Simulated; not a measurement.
```
! title: K (Im-3m): electron–phonon coupling and resistivity
! method: DFT PBE, scalar-relativistic, plane waves, PAW
! program: unnamed code
! settings of one run: cutoff 420 eV, 12×12×12 k-mesh, Methfessel-Paxton occupations, smearing width 0.2 eV, 16×16×16 scattering mesh, 4×4×4 q-mesh
! cost: 7 runs, 5.3 min in all on 4 threads of Arm Neoverse V2, shared host (the runs of this entry)
! notes: Rows over the melting point describe no crystal. By the run’s own test, which takes the component that moves most, the resistivity at 300 K moves by 6 % between its two finest scattering meshes, so it is not converged. In the run quoted no mode is imaginary at the wavevectors of the 4×4×4 mesh; wavevectors off that mesh are interpolated. Only scattering by harmonic phonons counts; impurities, grain boundaries and thermal expansion are left out.
! run: PBE, q 4×4×4, k 12×12×12, scattering 16×16×16
! coupling constant λ: 0.138
! log mean phonon energy ħω_log: 6.04 meV
! states at the Fermi level: 0.389 states/eV/spin/cell
! resistivity at 300 K: 6.99 μΩ cm
! Drude plasma energy: 4.14 eV
! resistivity times mean free path: 22.5 × 10⁻¹⁶ Ω m²
! Hall coefficient at 300 K: -46 × 10⁻¹¹ m³/C
! change between its two finest scattering meshes: λ 3 %, resistivity at 300 K 6 %
! time of that run: 4 min
CELL_PARAMETERS angstrom
-2.64289 2.64289 2.64289
2.64289 -2.64289 2.64289
2.64289 2.64289 -2.64289
ATOMIC_POSITIONS crystal
K 0.00000 0.00000 0.00000
```

[Logs are printed without paths, hosts, clocks, repeated set-up lines and the standing remarks that a program may print on its own settings, such as how far it seeks lower states.]

[Hosts, paths, dates, database ids (printed as entryN), source tags and the programs' standing remarks are cut or masked in the printed files.]
